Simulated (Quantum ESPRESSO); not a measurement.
# Core-hole calculation of the O K edge in RbHO (P2_1/m), part 3 of 4

What does one-electron theory with a core hole give for the O K edge of RbHO (P2_1/m)?

Quantum ESPRESSO 7.5; X-ray absorption near-edge structure, plane-wave PAW PBEsol, one-electron final states by a Lanczos continued fraction.

So far. Step 2 (The field without a hole): The mesh shows a gap of 3.17 eV, so the hole is first treated in a charged cell, without the excited electron. Step 3 (Spectrum without a core hole, O atom 3): Main maxima below 24 eV (height): 3.2 eV (1.58), 6.4 eV (1.60), 8.0 eV (1.38), 10.8 eV (0.97), 15.9 eV (1.39) and 22.7 eV (0.81). A K edge sees empty p states on the absorber.

### 8. Spectrum with FCH, O atom 3

The Lanczos recursion gives the spectrum without computing empty bands; each polarisation needs a run of its own on the full k mesh. xe0 is set between filled and empty states, and states below it are cut. The file of filecore holds the core orbital, taken from the hole-free data set.

File xspectra.in:

```
&input_xspectra
   calculation='xanes_dipole', edge='K'
   prefix='x', outdir='tmp', xiabs=2, xe0=4.9388
   xonly_plot=.false., x_save_file='xanes.sav'
   xniter=3000, xcheck_conv=20, xerror=0.005
   xcoordcrys=.false., xepsilon(1)=1, xepsilon(2)=0, xepsilon(3)=0
/
&plot
   xnepoint=413, xemin=-10, xemax=45, terminator=.true., cut_occ_states=.true.
   xgamma=0.4
/
&pseudos
   filecore='../O.wfc'
/
&cut_occ
   cut_desmooth=0.1, cut_stepl=0.05, cut_stepu=0.05, cut_ierror=1e-5
/
4 4 4 0 0 0
```

xspectra_1.in, as its differences from xspectra.in of step 8:

```diff
@@ -5,3 +5,3 @@
    xniter=3000, xcheck_conv=20, xerror=0.005
-   xcoordcrys=.false., xepsilon(1)=1, xepsilon(2)=0, xepsilon(3)=0
+   xcoordcrys=.false., xepsilon(1)=0, xepsilon(2)=1, xepsilon(3)=0
 /
```

xspectra_2.in, as its differences from xspectra_1.in of step 8:

```diff
@@ -5,3 +5,3 @@
    xniter=3000, xcheck_conv=20, xerror=0.005
-   xcoordcrys=.false., xepsilon(1)=0, xepsilon(2)=1, xepsilon(3)=0
+   xcoordcrys=.false., xepsilon(1)=0, xepsilon(2)=0, xepsilon(3)=1
 /
```

Run with:

```console
OMP_NUM_THREADS=1 mpirun --oversubscribe --bind-to none -np 4 xspectra.x -nk 4 -in xspectra.in > xspectra.out
```

Log:

```text
     [... banner and references ...]
Reading input_file

     calculation: xanes_dipole

     xepsilon  [cartesian coordinates]:   1.000000   0.000000   0.000000

     xonly_plot: FALSE
        => complete calculation: Lanczos + spectrum plot

     filecore (core-wavefunction file): ../O.wfc

     main plot parameters:
        cut_occ_states: TRUE
        gamma_mode:  constant
        -> using xgamma [eV]:  0.40
        xemin [eV]: -10.00
        xemax [eV]:  45.00
        xnepoint:  413
        xe0 [eV]:   4.938800 (energy zero read in input file)

     WARNING: variable ef_r is obsolete

                      Reading SCF save directory: x.save

     tmp/x.save/

     Exchange-correlation= PBESOL
                           (   1   4  10   8   0   0   0)

     G-vector sticks info

                           Getting the Fermi energy

     From SCF save directory:
        ehomo [eV]:    3.6987 (highest occupied level)
        elumo [eV]:    6.1788 (lowest occupied level)
        ef    [eV]:    3.6987

     -> ef (in eV) will be written in x_save_file

                           Energy zero of the spectrum

     -> ef will NOT be used as energy zero of the spectrum
       (because xe0 read in input file)

     G-vector sticks info

     bravais-lattice index     =            0
     lattice parameter (alat)  =      11.1290  a.u.
     unit-cell volume          =    1350.8609 (a.u.)^3
     number of atoms/cell      =           12
     number of atomic types    =            4
     number of electrons       =        64.00
     number of Kohn-Sham states=           36
     kinetic-energy cutoff     =      50.0000  Ry
     charge density cutoff     =     360.0000  Ry
     Exchange-correlation= PBESOL
                           (   1   4  10   8   0   0   0)

     celldm(1)=  11.128962  celldm(2)=   0.000000  celldm(3)=   0.000000
     celldm(4)=   0.000000  celldm(5)=   0.000000  celldm(6)=   0.000000

     crystal axes: (cart. coord. in units of alat)
               a(1) = (  -0.708477   0.705734   0.000000 )
               a(2) = (  -0.708477  -0.705734   0.000000 )
               a(3) = (   0.461299   0.000000   0.980054 )

     reciprocal axes: (cart. coord. in units 2 pi/alat)
               b(1) = ( -0.705739  0.708483  0.332182 )
               b(2) = ( -0.705739 -0.708483  0.332182 )
               b(3) = (  0.000000  0.000000  1.020352 )

     PseudoPot. #1 for Rb:     Pseudo is Projector augmented-wave + core cor, Zval =  9.0

     ../pp/O.pbesol-n-kjpaw-1sch.UPF
     Pseudo is Projector augmented-wave + core cor, Zval =  7.0
     Shape of augmentation charge: PSQ
     Using radial grid of 1095 points,  4 beta functions with:
                l(1) =   0
                l(2) =   0
                l(3) =   1
                l(4) =   1
     Q(r) pseudized with 0 coefficients

     ../pp/O.pbesol-n-kjpaw.UPF
     Pseudo is Projector augmented-wave + core cor, Zval =  6.0
     Shape of augmentation charge: PSQ
     Using radial grid of 1095 points,  4 beta functions with:
                l(1) =   0
                l(2) =   0
                l(3) =   1
                l(4) =   1
     Q(r) pseudized with 0 coefficients

     ../pp/H.pbesol-n-kjpaw.UPF
     Pseudo is Projector augmented-wave, Zval =  1.0
     Shape of augmentation charge: PSQ
     Using radial grid of  929 points,  2 beta functions with:
                l(1) =   0
                l(2) =   0
     Q(r) pseudized with 0 coefficients

     atomic species   valence    mass     pseudopotential
     Rb                9.00     1.00000     Rb( 1.00)
     O0                7.00     1.00000     O ( 1.00)
     O                 6.00     1.00000     O ( 1.00)
     H                 1.00     1.00000     H ( 1.00)

      2 Sym. Ops. (no inversion) found

   Cartesian axes

     site n.     atom                  positions (alat units)
         1        Rb     tau(   1) = (  -0.2987267  -0.1764334   0.6975226  )
         2        Rb     tau(   2) = (  -0.2987267   0.5293003   0.6975226  )
[...]
k(    4) = (   0.0000000   0.0000000   0.7652641), wk =   0.0312500
        k(    5) = (  -0.1764348  -0.1771206   0.0830456), wk =   0.0312500
[...]
k(   62) = (  -1.0586085   0.0000000   0.7533615), wk =   0.0312500
        k(   63) = (  -1.0586085   0.0000000   1.0084495), wk =   0.0312500
        k(   64) = (  -1.0586085   0.0000000   1.2635376), wk =   0.0312500

     Dense  grid:   155863 G-vectors     FFT dimensions: (  72,  72,  75)

     Smooth grid:    64501 G-vectors     FFT dimensions: (  60,  60,  60)

     The potential is recalculated from file :
     tmp/x.save/charge-density

     Starting wfcs are   52 atomic wfcs
     Checking if some PAW data can be deallocated...

               Reading core wavefunction file for the absorbing atom

     ../O.wfc successfully read

                              Attributing the PAW radii
                     for the absorbing atom [units: Bohr radius]

        PAW proj 1: r_paw(l= 0)= 1.95  (1.5*r_cut)
        PAW proj 2: r_paw(l= 0)= 1.95  (1.5*r_cut)
        PAW proj 3: r_paw(l= 1)= 2.03  (1.5*r_cut)
        PAW proj 4: r_paw(l= 1)= 2.03  (1.5*r_cut)

        NB: The calculation will not necessary use all these r_paw values.
            - For a edge in the electric-dipole approximation,
              only the r_paw(l=1) values are used.
            - For a K edge in the electric-quadrupole approximation,
              only the r_paw(l=2) values are used.

            - For a L2 or L3 edge in the electric-quadrupole approximation,

              all projectors (s, p and d) are used.

     init_gipaw_1: projectors nearly linearly dependent:
     ntyp =  4, l/n1/n2 =  0 2 1  0.99769444

                          Starting XANES calculation
                     in the electric dipole approximation

     Method of calculation based on the Lanczos recursion algorithm
        - STEP 1: Construction of a kpoint-dependent Lanczos basis,
          in which the Hamiltonian is tridiagonal (each 'iter'
          corresponds to the calculation of one more Lanczos vector)
        - STEP 2: Calculation of the cross-section as a continued fraction
          averaged over the k-points.

     ... Begin STEP 1 ...

        Radial transition matrix element(s) used in the calculation of the
        initial vector of the Lanczos basis (|tilde{phi}_abs> normalized)
        | For PAW proj. (l=1) #1: radial matrix element =   0.159558625
        | For PAW proj. (l=1) #2: radial matrix element =   0.204266769

NB: the    16 k-point are not all listed below because npool=  4
        |-------------------------------------------------------------
        ! k-point #     1:  ( 0.0000,  0.0000,  0.0000),  0.0312,   1
        |-------------------------------------------------------------
 okvan= T
        |   Norm of the initial Lanczos vector: 0.11038128E+00
        |   Estimated error at iter     20:   1.00455183
        |   Estimated error at iter     40:   0.58895366
        |   Estimated error at iter     60:   0.07579463
        |   Estimated error at iter     80:   0.09698458
        |   Estimated error at iter    100:   0.07877032
[...]
!   => CONVERGED at iter    400 with error=  0.00258046
        |-------------------------------------------------------------
        ! k-point #     2:  ( 0.0000,  0.0000,  0.2551),  0.0312,   1
        |-------------------------------------------------------------
 okvan= T
        |   Norm of the initial Lanczos vector: 0.11038187E+00
[...]
!   => CONVERGED at iter    400 with error=  0.00352884
        |-------------------------------------------------------------
     [... 13 further k-points ...]
        ! k-point #    16:  (-0.5293, -0.5314,  1.0144),  0.0312,   1
        |-------------------------------------------------------------
 okvan= T
        |   Norm of the initial Lanczos vector: 0.11037606E+00
[...]
|   Estimated error at iter    380:   0.01021052
        |   Estimated error at iter    400:   0.00718851
        |   Estimated error at iter    420:   0.00545598
        !   => CONVERGED at iter    440 with error=  0.00423359

     Results of STEP 1 successfully written in x_save_file
     x_save_file name:
     ->  xanes.sav
     x_save_file version:  2

     ... End STEP 1 ...

     ... Begin STEP 2 ...

     The spectrum is calculated using the following parameters:
        xe0 [eV]:    4.9388
        the occupied states are elimintate from the spectrum
        xemin [eV]: -10.00
        xemax [eV]:  45.00
        xnepoint:  413
        constant broadening parameter [eV]:    0.400
        Core level energy [eV]:  -543.1
         (from electron binding energy of neutral atoms in X-ray data booklet)

     Cross-section successfully written in xanes.dat

     ... End STEP 2 ...

                                END JOB XSpectra
```

The job ended after 3.8 min (4 MPI ranks of Intel Xeon Platinum 8259CL at 2.50GHz (Skylake/Cascade Lake), shared host; peak memory 0.24 GiB).

The O K spectrum, O atom 3, full core hole (charged cell) (energy from the lowest empty level; intensity scaled to a mean of 1 over the first 20 eV; the points at xe0, where the cut of filled states can leave a spike, are interpolated; polarised curves are means over the symmetry-equivalent atoms):

| E (eV) | isotropic | ε ∥ x | ε ∥ y | ε ∥ z |
| --- | --- | --- | --- | --- |
| -2.0 | 0.07 | 0.05 | 0.03 | 0.12 |
| -1.4 | 0.09 | 0.07 | 0.04 | 0.18 |
| -0.8 | 0.14 | 0.10 | 0.05 | 0.27 |
| -0.2 | 0.26 | 0.17 | 0.07 | 0.55 |
| 0.4 | 0.66 | 0.40 | 0.11 | 1.48 |
| 1.0 | 1.60 | 0.92 | 0.17 | 3.70 |
| 1.6 | 1.23 | 0.76 | 0.27 | 2.65 |
| 2.2 | 1.09 | 0.87 | 0.72 | 1.67 |
| 2.8 | 1.44 | 1.35 | 1.36 | 1.61 |
| 3.4 | 1.44 | 1.48 | 1.32 | 1.53 |
| 4.0 | 1.25 | 1.13 | 1.14 | 1.48 |
| 4.6 | 0.99 | 0.81 | 0.87 | 1.31 |
| 5.2 | 1.20 | 1.23 | 0.90 | 1.47 |
| 5.8 | 1.54 | 1.50 | 1.36 | 1.77 |
| 6.4 | 1.28 | 1.15 | 1.15 | 1.55 |
| 7.0 | 1.12 | 0.99 | 1.10 | 1.27 |
| 7.6 | 0.98 | 0.93 | 0.75 | 1.26 |
| 8.2 | 1.21 | 1.26 | 0.66 | 1.71 |
| 8.8 | 1.12 | 1.05 | 0.57 | 1.73 |
| 9.4 | 0.87 | 0.73 | 0.48 | 1.38 |
| 10.0 | 0.72 | 0.67 | 0.47 | 1.04 |
| 10.6 | 0.72 | 0.67 | 0.61 | 0.87 |
| 11.2 | 0.80 | 0.65 | 0.85 | 0.90 |
| 11.8 | 0.76 | 0.57 | 0.84 | 0.86 |
| 12.4 | 0.82 | 0.67 | 0.89 | 0.91 |
| 13.0 | 0.78 | 0.72 | 0.74 | 0.89 |
| 13.6 | 0.75 | 0.72 | 0.67 | 0.87 |
| 14.2 | 0.81 | 0.77 | 0.83 | 0.82 |
| 14.8 | 1.00 | 0.95 | 1.01 | 1.03 |
| 15.4 | 1.10 | 1.24 | 0.98 | 1.07 |
| 16.0 | 1.15 | 1.24 | 1.06 | 1.16 |
| 16.6 | 1.00 | 0.95 | 0.90 | 1.14 |
| 17.2 | 0.85 | 0.80 | 0.71 | 1.03 |
| 17.8 | 0.77 | 0.67 | 0.66 | 0.98 |
| 18.4 | 0.70 | 0.68 | 0.63 | 0.81 |
| 19.0 | 0.68 | 0.63 | 0.66 | 0.76 |
| 19.6 | 0.69 | 0.67 | 0.66 | 0.74 |
| 20.2 | 0.73 | 0.72 | 0.70 | 0.76 |
| 20.8 | 0.71 | 0.65 | 0.72 | 0.75 |
| 21.4 | 0.71 | 0.65 | 0.72 | 0.76 |
| 22.0 | 0.77 | 0.74 | 0.79 | 0.79 |
| 22.6 | 0.80 | 0.80 | 0.89 | 0.71 |
| 23.2 | 0.77 | 0.82 | 0.83 | 0.65 |
| 23.8 | 0.75 | 0.80 | 0.79 | 0.66 |
| 24.4 | 0.76 | 0.85 | 0.80 | 0.65 |
| 25.0 | 0.76 | 0.72 | 0.81 | 0.74 |
| 25.6 | 0.74 | 0.70 | 0.81 | 0.71 |
| 26.2 | 0.64 | 0.64 | 0.67 | 0.62 |
| 26.8 | 0.66 | 0.72 | 0.64 | 0.64 |
| 27.4 | 0.70 | 0.70 | 0.68 | 0.72 |
| 28.0 | 0.66 | 0.65 | 0.64 | 0.68 |
| 28.6 | 0.62 | 0.64 | 0.60 | 0.61 |
| 29.2 | 0.61 | 0.66 | 0.60 | 0.58 |
| 29.8 | 0.59 | 0.66 | 0.62 | 0.51 |
| 30.4 | 0.54 | 0.60 | 0.51 | 0.51 |
| 31.0 | 0.51 | 0.53 | 0.47 | 0.54 |
| 31.6 | 0.52 | 0.50 | 0.50 | 0.54 |

Main maxima below 24 eV (height): 1.2 eV (1.79), 3.2 eV (1.50), 5.8 eV (1.55), 8.4 eV (1.24), 12.7 eV (0.85) and 16.0 eV (1.15). 

The hole costs E(hole) − E(ground) = 530.65 eV, and the lowest empty level of the hole cell lies at 6.18 eV, which puts the zero at 536.83 eV. One term is added: -8.91 eV, since the hole is spin-paired here and a spin-polarised one costs that much less in the free atom (computed apart). The photon energy is then 527.92 eV. The functional and the charged cell's background leave an error in such absolute values: in the free atom PBEsol prices this hole 2.1 eV below PBE (computed apart), and PBE is itself good to a few eV.

### 9. Another broadening

The final state's lifetime shortens with energy, so measured features broaden above the edge; the saved Lanczos coefficients are redrawn with a width that grows.

File xspectra_plot.in:

```
&input_xspectra
   calculation='xanes_dipole', edge='K'
   prefix='x', outdir='tmp', xiabs=2, xe0=4.9388
   xonly_plot=.true., x_save_file='xanes.sav'
   xniter=3000, xcheck_conv=20, xerror=0.005
   xcoordcrys=.false., xepsilon(1)=1, xepsilon(2)=0, xepsilon(3)=0
/
&plot
   xnepoint=413, xemin=-10, xemax=45, terminator=.true., cut_occ_states=.true.
   gamma_mode='variable', gamma_energy(1)=4, gamma_energy(2)=25, gamma_value(1)=0.3, gamma_value(2)=2.5
/
&pseudos
   filecore='../O.wfc'
/
&cut_occ
   cut_desmooth=0.1, cut_stepl=0.05, cut_stepu=0.05, cut_ierror=1e-5
/
4 4 4 0 0 0
```

Run with:

```console
OMP_NUM_THREADS=1 xspectra.x -in xspectra_plot.in > xspectra_plot.out
```

Log:

```text
     [... banner and references ...]
Reading input_file
     -------------------------------------------------------------------------

     calculation: xanes_dipole

     xonly_plot: TRUE
        => only the spectrum plot

     main plot parameters:
        cut_occ_states: TRUE
        gamma_mode:  variable
        -> first, constant up to point ( 4.00, 0.30) [eV]
        -> then, linear up to point (25.00, 2.50) [eV]
        -> finally, constant up to xemax
        xemin [eV]: -10.00
        xemax [eV]:  45.00
        xnepoint:  413
[...]
xemin [eV]: -10.00
        xemax [eV]:  45.00
        xnepoint:  413
        energy-dependent broadening parameter:
         -> first, constant up to point ( 4.00, 0.30) [eV]
         -> then, linear up to point (25.00, 2.50) [eV]
         -> finally, constant up to xemax
        Core level energy [eV]:  -543.1
         (from electron binding energy of neutral atoms in X-ray data booklet)

     Cross-section successfully written in xanes.dat

     -------------------------------------------------------------------------
                                END JOB XSpectra
     -------------------------------------------------------------------------
[key lines of the parts left out:]
Fermi level [eV]:   3.6987
```

Elapsed: 4.7 s, on 1 MPI rank; peak memory 0.05 GiB.

With a Lorentzian half width 0.3 eV up to 4 eV, rising linearly to 2.5 eV at 25 eV (counted from xe0, 1.2 eV below the zero used here), the maxima are 1.2 eV (2.14), 3.2 eV (1.56), 5.7 eV (1.40) and 15.6 eV (0.92).

### 10. Spectrum with FCH, other settings, O atom 3

A test of how far the spectrum depends on this setting.

Changed against the first core-hole run: Lanczos tolerance from 0.005 to 0.1.

Edit xspectra.in of step 8 so:

```diff
@@ -4,3 +4,3 @@
    xonly_plot=.false., x_save_file='xanes.sav'
-   xniter=3000, xcheck_conv=20, xerror=0.005
+   xniter=3000, xcheck_conv=20, xerror=0.1
    xcoordcrys=.false., xepsilon(1)=1, xepsilon(2)=0, xepsilon(3)=0
```

Run with:

```console
OMP_NUM_THREADS=1 mpirun --oversubscribe --bind-to none -np 4 xspectra.x -nk 4 -in xspectra.in > xspectra.out
```

Log:

```text
     [... banner and references ...]
Reading input_file

     calculation: xanes_dipole

     xepsilon  [cartesian coordinates]:   1.000000   0.000000   0.000000

     xonly_plot: FALSE
        => complete calculation: Lanczos + spectrum plot

     filecore (core-wavefunction file): ../O.wfc

     main plot parameters:
        cut_occ_states: TRUE
        gamma_mode:  constant
        -> using xgamma [eV]:  0.40
        xemin [eV]: -10.00
        xemax [eV]:  45.00
        xnepoint:  413
        xe0 [eV]:   4.938800 (energy zero read in input file)

[...]
Results of STEP 1 successfully written in x_save_file
     x_save_file name:
     ->  xanes.sav
     x_save_file version:  2

     ... End STEP 1 ...

     ... Begin STEP 2 ...

     The spectrum is calculated using the following parameters:
        xe0 [eV]:    4.9388
        the occupied states are elimintate from the spectrum
        xemin [eV]: -10.00
        xemax [eV]:  45.00
        xnepoint:  413
        constant broadening parameter [eV]:    0.400
        Core level energy [eV]:  -543.1
         (from electron binding energy of neutral atoms in X-ray data booklet)

     Cross-section successfully written in xanes.dat

     ... End STEP 2 ...

                                END JOB XSpectra
```

The job ended after 63 s (4 MPI ranks; peak memory 0.24 GiB; 4.2 min of CPU time).

These settings depart from the first run's and aren't meant as converged.

The scaled spectrum changes by 13 % r.m.s. The highest intensity below 16 eV goes from 1.2 eV (1.79) to 1.4 eV (1.65).

| E (eV) | first run | this run |
| --- | --- | --- |
| -2.0 | 0.07 | 0.07 |
| -0.5 | 0.18 | 0.24 |
| 1.0 | 1.60 | 1.25 |
| 2.5 | 1.37 | 1.25 |
| 4.0 | 1.25 | 1.30 |
| 5.5 | 1.42 | 1.22 |
| 7.0 | 1.12 | 1.20 |
| 8.5 | 1.22 | 1.09 |
| 10.0 | 0.72 | 0.84 |
| 11.5 | 0.80 | 0.69 |
| 13.0 | 0.78 | 0.78 |
| 14.5 | 0.88 | 0.96 |
| 16.0 | 1.15 | 1.05 |
| 17.5 | 0.81 | 0.85 |
| 19.0 | 0.68 | 0.71 |
| 20.5 | 0.72 | 0.69 |
| 22.0 | 0.77 | 0.72 |
| 23.5 | 0.75 | 0.78 |
| 25.0 | 0.76 | 0.79 |
| 26.5 | 0.63 | 0.70 |
| 28.0 | 0.66 | 0.63 |
| 29.5 | 0.61 | 0.56 |
| 31.0 | 0.51 | 0.54 |

### 11. Reference energy of the cell

The cell and mesh change for the next run, so it gets a reference energy of its own.

File scf.in:

```
&control
   calculation='scf', prefix='x', pseudo_dir='../pp', outdir='tmp', tprnfor=.true.
/
&system
   ibrav=0, nat=6, ntyp=3, nbnd=20
   ecutwfc=50, ecutrho=360
   occupations='fixed'
/
&electrons
   conv_thr=6.0e-08, electron_maxstep=120
   mixing_beta=0.5
/
ATOMIC_SPECIES
Rb 1.0 Rb.pbesol-spn-kjpaw.UPF
O 1.0 O.pbesol-n-kjpaw.UPF
H 1.0 H.pbesol-n-kjpaw.UPF
CELL_PARAMETERS angstrom
  0.00000000 -4.15620205 0.00000000
  -4.17235912 0.00000000 0.00000000
  1.45568187 0.00000000 -5.77172594
ATOMIC_POSITIONS crystal
Rb   0.25000000 0.17333676 0.28828131
Rb   0.75000000 0.82666324 0.71171869
O    0.25000000 0.32904153 0.76989259
O    0.75000000 0.67095847 0.23010741
H    0.25000000 0.47784890 0.92234969
H    0.75000000 0.52215110 0.07765031
K_POINTS automatic
4 5 3 0 0 0
```

Run with:

```console
OMP_NUM_THREADS=1 mpirun --oversubscribe --bind-to none -np 4 pw.x -nk 4 -in scf.in > scf.out
```

Log:

```text
     [... banner and references ...]
[banner, memory and clock lines left out]
using ibrav=0 with symmetry is DISCOURAGED, use correct ibrav instead

     G-vector sticks info

     bravais-lattice index     =            0
     lattice parameter (alat)  =       7.8541  a.u.
     unit-cell volume          =     675.4305 (a.u.)^3
     number of atoms/cell      =            6
     number of atomic types    =            3
     number of electrons       =        32.00
[...]
atom    1 type  1   force =     0.00048252    0.00000000   -0.00104257
     atom    2 type  1   force =    -0.00048252    0.00000000    0.00104257
     atom    3 type  2   force =     0.00901216    0.00000000    0.01939075
     atom    4 type  2   force =    -0.00901216   -0.00000000   -0.01939075
     atom    5 type  3   force =    -0.00772867   -0.00000000   -0.01730362
     atom    6 type  3   force =     0.00772867    0.00000000    0.01730362

     Total force =     0.040440     Total SCF correction =     0.000214

     XML data file, charge density, pseudopotentials, collected wavefunctions
[key lines of the parts left out:]
!    total energy              =    -557.22683008 Ry
convergence has been achieved in  18 iterations
```

Elapsed: 29 s, on 4 MPI ranks; peak memory 0.18 GiB.

[end of part 3 of 4]

[Banner, clock and machine lines of the logs are left out without a mark of their own.]

[Logs are printed without paths, hosts, clocks, repeated set-up lines and the standing remarks that a program may print on its own settings, such as how far it seeks lower states.]

[Hosts, paths, dates, database ids (printed as entryN), source tags and the programs' standing remarks are cut or masked in the printed files.]

[Lists of maxima count a maximum above −3 eV only where it reaches 4 % of the highest in the window and stands out from its surroundings by 2 % of it (1.5 % where it reaches 55 %); shoulders and weaker maxima are passed over, and of the rest the first, up to two pre-edge ones and the few strongest are named.]
